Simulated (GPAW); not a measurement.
## S K-edge XANES of S on a O site in AlWO4

What would an atomic-resolution core-loss or X-ray measurement see at and around this defect? System: S on a O site in AlWO4.

Calculated with GPAW 26.7.0; X-ray absorption from dipole matrix elements to empty bands, plane-wave PAW LDA, without spin-orbit coupling.

**1. The structure**

The cell holds 24 atoms: 4 W, 4 Al, 1 S and 15 O. Cell: a = 6.343 Å, b = 6.643 Å, c = 7.277 Å, α = 117.2°, β = 115.8°, γ = 90.0°. It derives from AlWO4. S on a O site, neutral, in a 24-site supercell of AlWO4.

Coordinates:

```xyz
24
Lattice="6.3435 0.0000 0.0000 0.0000 -6.6435 0.0000 -3.1717 3.3217 -5.6443" Properties=species:S:1:pos:R:3 pbc="T T T"
W     3.1717   -3.3217   -4.2332
W     0.0000    0.0000   -1.4111
W    -0.0147   -0.0003   -4.2339
W     3.1562   -3.3074   -1.3920
Al   -0.0138    3.2992   -5.6436
Al    3.1717    0.0000   -2.8222
Al    0.0000   -3.3217    0.0000
Al    0.0000   -3.3217   -2.8222
S    -0.0296   -1.3865   -5.6318
O     3.1717   -4.7520   -2.8222
O     0.0000   -1.4303    0.0000
O    -0.0185   -1.4312   -2.8021
O     3.1629   -1.8844   -0.0025
O     3.1717   -1.8914   -2.8222
O     0.0000   -5.2132    0.0000
O     0.0000    1.4303   -2.8222
O     1.2862   -3.3289   -4.2383
O     4.4642   -0.0054   -1.3905
O    -1.8934    0.0342   -4.2609
O     1.2780   -3.3676   -1.4137
O    -1.2431   -3.3223   -4.1779
O     1.9459   -0.0063   -1.4142
O     1.8779   -0.0175   -4.2256
O     5.0995   -3.3090   -1.4096
```

**2. Relaxation**

The cell was built by hand, so its atoms are relaxed first: near-edge features follow bond lengths closely.

File relax.py:

```python
import numpy as np
from ase import Atoms
from ase.parallel import parprint, paropen
from gpaw import GPAW, PW, FermiDirac, Mixer, MixerDif, setup_paths
from ase.optimize import BFGS

atoms = Atoms('W4Al4SO15',
    cell=[[6.34346862, 0, 0],
     [0, -6.64345056, 0],
     [-3.17173431, 3.32172528, -5.64432692]],
    scaled_positions=[[0.875, 0.875, 0.75],
     [0.125, 0.125, 0.25],
     [0.3727497, 0.3751012, 0.7501247],
     [0.6208692, 0.6211537, 0.246622],
     [0.4977642, 0.0033263, 0.999878],
     [0.75, 0.25, 0.5],
     [0, 0.5, 0],
     [0.25, 0.75, 0.5],
     [0.4942255, 0.7075982, 0.9977883],
     [0.75, 0.9652926, 0.5],
     [0, 0.2152926, 0],
     [0.2453018, 0.463649, 0.4964415],
     [0.4988224, 0.283873, 0.0004364],
     [0.75, 0.5347074, 0.5],
     [0, 0.7847074, 0],
     [0.25, 0.0347074, 0.5],
     [0.5782047, 0.8765314, 0.7508994],
     [0.8269203, 0.1239896, 0.2463491],
     [0.078978, 0.3723019, 0.7549035],
     [0.3267066, 0.6321347, 0.250466],
     [0.1741369, 0.8701833, 0.7402025],
     [0.432034, 0.1262214, 0.2505461],
     [0.6703556, 0.3769575, 0.7486448],
     [0.9287567, 0.6229433, 0.2497303]],
    pbc=True)
atoms.calc = GPAW(legacy_gpaw=True, mode=PW(450, force_complex_dtype=True), xc='LDA', setups={},
    kpts={'size': (3, 3, 3), 'gamma': True}, occupations=FermiDirac(0.08),
    charge=0, mixer=Mixer(0.1, 5, 50), maxiter=150,
    convergence={'density': 0.0001, 'eigenstates': 1e-6}, txt='relax.txt')
steps = []
opt = BFGS(atoms, logfile='-')
opt.attach(lambda: steps.append([atoms.get_potential_energy(), float(np.linalg.norm(atoms.get_forces(), axis=1).max())]))
done = opt.run(fmax=0.06, steps=35)
out = dict(done=bool(done), steps=steps, frac=atoms.get_scaled_positions().tolist())
import json
with paropen('out.json', 'w') as f:
    json.dump(out, f)
```

Command:

```console
$ OMP_NUM_THREADS=1 mpirun -n 4 gpaw python relax.py
```

Numbers of over 12 decimals in the logs are rounded to 6 here.

The program printed:

```text
Input parameters:
  convergence: {density: 0.0001,
                eigenstates: 1e-06}
  kpts: {gamma: True,
         size: (3, 3, 3)}
  maxiter: 150
  mixer: {backend: pulay,
          beta: 0.1,
          method: separate,
          nmaxold: 5,
          weight: 50}
  mode: {ecut: 450.000000,
         force_complex_dtype: True,
         name: pw}
  occupations: {fixmagmom: False,
                name: fermi-dirac,
[...]
Forces in eV/Ang:
[...]
22 O    -0.00021   -0.01088    0.00111
 23 O     0.00136   -0.00803   -0.00606
Step     Time          Energy          fmax
BFGS:    0 22:27:54     -202.707171        8.934253
BFGS:    1 22:28:53     -204.510402        5.298326
BFGS:    2 22:29:39     -205.007238        2.069094
BFGS:    3 22:30:24     -205.336548        2.060419
[...]
BFGS:   15 22:37:21     -206.460316        0.067111
BFGS:   16 22:37:40     -206.460787        0.051419
[key lines of the parts left out:]
Converged after 4 iterations.
Dipole moment: (-0.684389, 0.182979, -1.039052) |e|*Ang
Free energy:   -206.460787
Fermi level: 8.53950
```

It took 11 min on 4 MPI ranks of Intel Xeon Platinum 8559C (Emerald Rapids), shared host; peak memory 0.41 GiB.

In 16 steps the energy fell by 3800 meV (energies extrapolated to zero smearing) and the largest force to 0.051 eV/Å. Atom 5 (Al; the text counts from 1, the script from 0) is among those that moved most, by 0.32 Å.

**3. The field without a hole**

A plain self-consistent run shows whether there is a gap, which decides the set-up of the core-hole run.

File scf.py:

```python
import numpy as np
from ase import Atoms
from ase.parallel import parprint, paropen
from gpaw import GPAW, PW, FermiDirac, Mixer, MixerDif, setup_paths
from gpaw.test import gen
setup_paths.insert(0, '.')
gen('S', name='nch1s', xcname='LDA', corehole=(1, 0, 0), write_xml=True)
from gpaw.mpi import world
world.barrier()

atoms = Atoms('W4Al4SO15',
    cell=[[6.34346862, 0, 0],
     [0, -6.64345056, 0],
     [-3.17173431, 3.32172528, -5.64432692]],
    scaled_positions=[[0.869797, 0.865408, 0.7384815],
     [0.130586, 0.1262187, 0.2601317],
     [0.3573279, 0.3491068, 0.7140011],
     [0.642685, 0.6343951, 0.284614],
     [0.5007906, 0.0513889, 0.9992762],
     [0.7506754, 0.2437974, 0.5006125],
     [0.0001996, 0.4874926, 0.999305],
     [0.2493809, 0.7424971, 0.4979993],
     [0.4978704, 0.7254798, 0.999302],
     [0.7505996, 0.9668313, 0.5016051],
     [0.9996789, 0.1964106, 0.9992823],
     [0.2481236, 0.464531, 0.4969688],
     [0.4998723, 0.3121296, 0.9992656],
     [0.760327, 0.5298192, 0.520011],
     [0.0003491, 0.7928813, 0.9992616],
     [0.2393965, 0.0090496, 0.4785128],
     [0.5743957, 0.8869672, 0.7451743],
     [0.828503, 0.1410894, 0.2533851],
     [0.0732554, 0.3572859, 0.7463032],
     [0.3263401, 0.6102413, 0.2523706],
     [0.1712283, 0.8875481, 0.7451412],
     [0.4253804, 0.1417102, 0.253495],
     [0.673369, 0.3582679, 0.7467461],
     [0.9258956, 0.6107994, 0.2517484]],
    pbc=True)
atoms.calc = calc = GPAW(legacy_gpaw=True, mode=PW(450, force_complex_dtype=True), xc='LDA', setups={8: 'nch1s'},
    kpts={'size': (3, 3, 3), 'gamma': True}, occupations=FermiDirac(0.05),
    charge=0, mixer=Mixer(0.1, 5, 50), maxiter=150,
    convergence={'density': 0.0001, 'eigenstates': 1e-6}, txt='scf.txt')
energy = atoms.get_potential_energy() + calc.get_reference_energy()
ef = calc.get_fermi_level()
out = dict(energy=energy, fermi=ef, forces=atoms.get_forces().tolist())
parprint(f'all-electron energy {energy:.4f} eV, Fermi level {ef:.4f} eV')
ev = np.array([[calc.get_eigenvalues(k, s) for k in range(len(calc.get_ibz_k_points()))] for s in range(calc.get_number_of_spins())])
out['homo'], out['lumo'], out['counts'] = ev[ev < ef].max(), ev[ev > ef].min(), sorted(set((ev < ef).sum((0, 2)).tolist()))
out['filled'] = (ev[:, 0] < ef).sum(1).tolist()
import json
with paropen('out.json', 'w') as f:
    json.dump(out, f)
```

Command:

```console
$ OMP_NUM_THREADS=1 mpirun -n 4 gpaw python scf.py
```

The program printed:

```text
Input parameters:
  convergence: {density: 0.0001,
                eigenstates: 1e-06}
  kpts: {gamma: True,
         size: (3, 3, 3)}
  maxiter: 150
  mixer: {backend: pulay,
          beta: 0.1,
          method: separate,
          nmaxold: 5,
          weight: 50}
  mode: {ecut: 450.000000,
         force_complex_dtype: True,
         name: pw}
  occupations: {fixmagmom: False,
                name: fermi-dirac,
                width: 0.05}
  setups: {8: nch1s}

Initialize ...

[... PAW data sets ...]

Reference energy: -1821621.315053  # eV

Spin-paired calculation

[... convergence settings ...]
Symmetries present (total): 1
  [... symmetry matrices ...]

27 k-points: 3 x 3 x 3 Monkhorst-Pack grid
14 k-points in the irreducible part of the Brillouin zone
       k-points in crystal coordinates                weights
   0:     0.00000000    0.00000000    0.00000000          1/27
   1:     0.00000000    0.00000000    0.33333333          2/27
   2:     0.00000000    0.33333333   -0.33333333          2/27
   3:     0.00000000    0.33333333    0.00000000          2/27
   4:     0.00000000    0.33333333    0.33333333          2/27
   5:     0.33333333   -0.33333333   -0.33333333          2/27
   6:     0.33333333   -0.33333333    0.00000000          2/27
   7:     0.33333333   -0.33333333    0.33333333          2/27
   8:     0.33333333    0.00000000   -0.33333333          2/27
   9:     0.33333333    0.00000000    0.00000000          2/27
          ...
  13:     0.33333333    0.33333333    0.33333333          2/27

Wave functions: Plane wave expansion
  Cutoff energy: 450.000 eV
  Number of coefficients (min, max): 5141, 5179
  Pulay-stress correction: 0.000000 eV/Ang^3 (de/decut=0.000000)
  Using FFTW library
  Wavefunction extrapolation:
    Improved wavefunction reuse through dual PAW basis

Occupation numbers: Fermi-Dirac:
  width: 0.0500  # eV

Eigensolver
   Davidson(niter=2)

Densities:
  Coarse grid: 32*35*36 grid
  Fine grid: 64*70*72 grid
  Total Charge: 0.000000

Density mixing:
  Method: separate
  Backend: pulay
  Linear mixing parameter: 0.1
  old densities: 5
  Width of damping distribution: 1.1
  Damping of long wavelength oscillations: 50

[... Hamiltonian set-up ...]
Number of atoms: 24
Number of atomic orbitals: 132
Number of bands in calculation: 103
Number of valence electrons: 164
Bands to converge: occupied

... initialized

Initializing position-dependent things.

Density initialized from atomic densities
Creating initial wave functions:
  103 bands from LCAO basis set

                  W   O      O
                   O
                   O     Al O
                 O      W
             O  AlWAl O    O
          Al      O    O
             O   S O    W
         O

Atomic positions and initial magnetic moments

Positions:
   0 W      3.175263   -3.296263   -4.168231    ( 0.0000,  0.0000,  0.0000)
   1 W      0.003300    0.025558   -1.468268    ( 0.0000,  0.0000,  0.0000)
   2 W      0.002077    0.052442   -4.030056    ( 0.0000,  0.0000,  0.0000)
   3 W      3.174132   -3.269163   -1.606454    ( 0.0000,  0.0000,  0.0000)
   4 Al     0.007311    2.977921   -5.640242    ( 0.0000,  0.0000,  0.0000)
   5 Al     3.174076    0.043241   -2.825621    ( 0.0000,  0.0000,  0.0000)
   6 Al    -3.168264    0.080784   -5.640404    ( 0.0000,  0.0000,  0.0000)
[...]
21 O      1.894368   -0.099404   -1.430809    ( 0.0000,  0.0000,  0.0000)
  22 O      1.903015    0.100350   -4.214879    ( 0.0000,  0.0000,  0.0000)
  23 O      5.074911   -3.221577   -1.420950    ( 0.0000,  0.0000,  0.0000)

Unit cell:
           periodic     x           y           z      points  spacing
  1. axis:    yes    6.343469    0.000000    0.000000    32     0.1728
  2. axis:    yes    0.000000   -6.643451    0.000000    35     0.1636
  3. axis:    yes   -3.171734    3.321725   -5.644327    36     0.1568

  Lengths:   6.343469   6.643451   7.276825
  Angles:  117.160202 115.840531  90.000000

Effective grid spacing dv^(1/3) = 0.1807

iter:   1  -228.169443
iter:   2  -216.401944   -0.95  -0.88
iter:   3  -207.506709   -0.61  -0.99
iter:   4  -206.980033   -2.21  -1.35
iter:   5  -207.099334   -1.71  -1.39
iter:   6  -206.637972   -1.83  -1.73
iter:   7  -206.469518   -2.71  -2.00
iter:   8  -206.471032   -3.88  -2.62
iter:   9  -206.461063c  -3.69  -2.56
iter:  10  -206.460836c  -4.55  -3.07
iter:  11  -206.460695c  -5.09  -3.20
iter:  12  -206.460510c  -5.43  -3.33
iter:  13  -206.460496c  -6.60c -3.71
iter:  14  -206.460477c  -6.35c -3.82
iter:  15  -206.460476c  -6.92c -4.15c

Converged after 15 iterations.

Dipole moment: (-0.684542, 0.184490, -1.038818) |e|*Ang

Energy contributions relative to reference atoms: (reference = -1821621.315053)

Kinetic:       +174.068859
Potential:     -161.745712
External:        +0.000000
XC:            -217.744450
Entropy (-ST):   -0.000041
Local:           -1.039153
SIC:             +0.000000
--------------------------
Free energy:   -206.460496
Extrapolated:  -206.460476

Showing only first 2 kpts
 Kpt  Band  Eigenvalues  Occupancy
  0    80      7.58515    2.00000
  0    81      7.92603    1.99999
  0    82      8.97353    0.00024
  0    83     10.20466    0.00000

  1    80      7.77211    2.00000
  1    81      7.96687    1.99997
  1    82      8.97138    0.00026
  1    83      9.87724    0.00000

Fermi level: 8.52316

Gap: 0.968 eV
Transition (v -> c):
  (s=0, k=4, n=81, [0.00, 0.33, 0.33]) -> (s=0, k=1, n=82, [0.00, 0.00, 0.33])
Direct/indirect transitions are different
Direct gap: 1.005 eV
Transition at: (s=0, k=1, n=81, [0.00, 0.00, 0.33])

Forces in eV/Ang:
  0 W    -0.00383    0.00221   -0.01033
  1 W    -0.00215   -0.00099    0.01535
  2 W     0.00266    0.00221   -0.00615
  3 W     0.00090    0.00020    0.01133
  4 Al   -0.00886   -0.00004   -0.00163
  5 Al   -0.00704   -0.01609    0.00611
  6 Al   -0.00504    0.00500    0.00111
[...]
21 O    -0.00247   -0.00436   -0.00356
 22 O    -0.00030    0.00053   -0.00037
 23 O     0.00083    0.00244   -0.00287
Scalar-relativistic atomic LDA calculation for S (Sulfur, Z=16)
Core hole in 1s state (1s occupation: 2.0)
450 radial gridpoints.
|------------------------------------------------|
|------------------------------------------------|
[... the atom generator's iteration count ...]

Energy contributions:
-------------------------
Kinetic:     +398.923399
XC:           -24.210329
Potential:   -772.509196
-------------------------
Total:       -397.796126

state      eigenvalue         ekin         rmax
-----------------------------------------------
1s^2.0 :   -88.078630   121.519046        0.063
2s^2.0 :    -7.745453    18.438857        0.389
2p^6.0 :    -5.751715    17.606302        0.325
3s^2.0 :    -0.634959     2.788351        1.406
3p^4.0 :    -0.261139     1.948270        1.598
-----------------------------------------------
(units: Bohr and Hartree)

Generating PAW setup
Kinetic energy of the core from tauc = 386.637961197899
Cutoffs:
rc(s)=1.840
rc(p)=1.850
rc(d)=1.700
rc(vbar)=1.720
rc(comp)=1.430
rc(nct)=1.850

Kinetic energy of the core states: 385.553617
Charge: 0.0
Core electrons: 10.0
Valence electrons: 6.0
Pseudo-core charge: 0.059824
Shape function alpha=4.890
Pseudo-electron charge 6.430847
state    eigenvalue         norm
--------------------------------
3s(2) :    -0.634959     1.191395
*s    :     0.365041
3p(4) :    -0.261139     0.997058
*p    :     0.738861
*d    :     0.000000
--------------------------------

Diagonalizing with gridspacing h=0.050

state   all-electron     PAW
-------------------------------
3s:      -0.634959    -0.635587
3p:      -0.261139    -0.261554
*d:                    0.043150
*f:                    0.074695
-------------------------------
all-electron energy -1821827.7755 eV, Fermi level 8.5232 eV
```

The job ended after 76 s (4 MPI ranks; peak memory 0.39 GiB).

The mesh shows a gap of 0.97 eV. The excited electron is kept all the same, which keeps the cell neutral.

**4. Cell without a hole, the energy reference**

The photon energy needs a difference of total energies, so the cell and mesh of the coming hole run are first run without a hole.

scf.py: that of step 3 with these lines changed.

```diff
@@ -40,3 +40,3 @@
 atoms.calc = calc = GPAW(legacy_gpaw=True, mode=PW(450, force_complex_dtype=True), xc='LDA', setups={8: 'nch1s'},
-    kpts={'size': (3, 3, 3), 'gamma': True}, occupations=FermiDirac(0.05),
+    kpts={'size': (2, 2, 2), 'gamma': True}, occupations=FermiDirac(0.02),
     charge=0, mixer=Mixer(0.1, 5, 50), maxiter=150,
```

The program printed:

```text
Input parameters:
  convergence: {density: 0.0001,
                eigenstates: 1e-06}
  kpts: {gamma: True,
         size: (2, 2, 2)}
  maxiter: 150
  mixer: {backend: pulay,
          beta: 0.1,
          method: separate,
          nmaxold: 5,
          weight: 50}
  mode: {ecut: 450.000000,
         force_complex_dtype: True,
         name: pw}
  occupations: {fixmagmom: False,
                name: fermi-dirac,
[...]
3s(2) :    -0.634959     1.191395
*s    :     0.365041
3p(4) :    -0.261139     0.997058
*p    :     0.738861
*d    :     0.000000
--------------------------------

Diagonalizing with gridspacing h=0.050

state   all-electron     PAW
-------------------------------
3s:      -0.634959    -0.635587
3p:      -0.261139    -0.261554
*d:                    0.043150
*f:                    0.074695
-------------------------------
all-electron energy -1821827.6319 eV, Fermi level 8.5299 eV
[key lines of the parts left out:]
Converged after 15 iterations.
Dipole moment: (-0.684548, 0.185369, -1.038800) |e|*Ang
Free energy:   -206.316805
Fermi level: 8.52987
```

It took 50 s on 4 MPI ranks; peak memory 0.36 GiB; 3.3 min of CPU time.

Reference energy: -1821827.632 eV with the cores included.

[end of part 1 of 3]

[Banner, clock and machine lines of the logs are left out without a mark of their own.]

[Logs are printed without paths, hosts, clocks, repeated set-up lines and the standing remarks that a program may print on its own settings, such as how far it seeks lower states.]

[Hosts, paths, dates, database ids (printed as entryN), source tags and the programs' standing remarks are cut or masked in the printed files.]

[Lists of maxima count a maximum above −3 eV only where it reaches 4 % of the highest in the window and stands out from its surroundings by 2 % of it (1.5 % where it reaches 55 %); shoulders and weaker maxima are passed over, and of the rest the first, up to two pre-edge ones and the few strongest are named.]
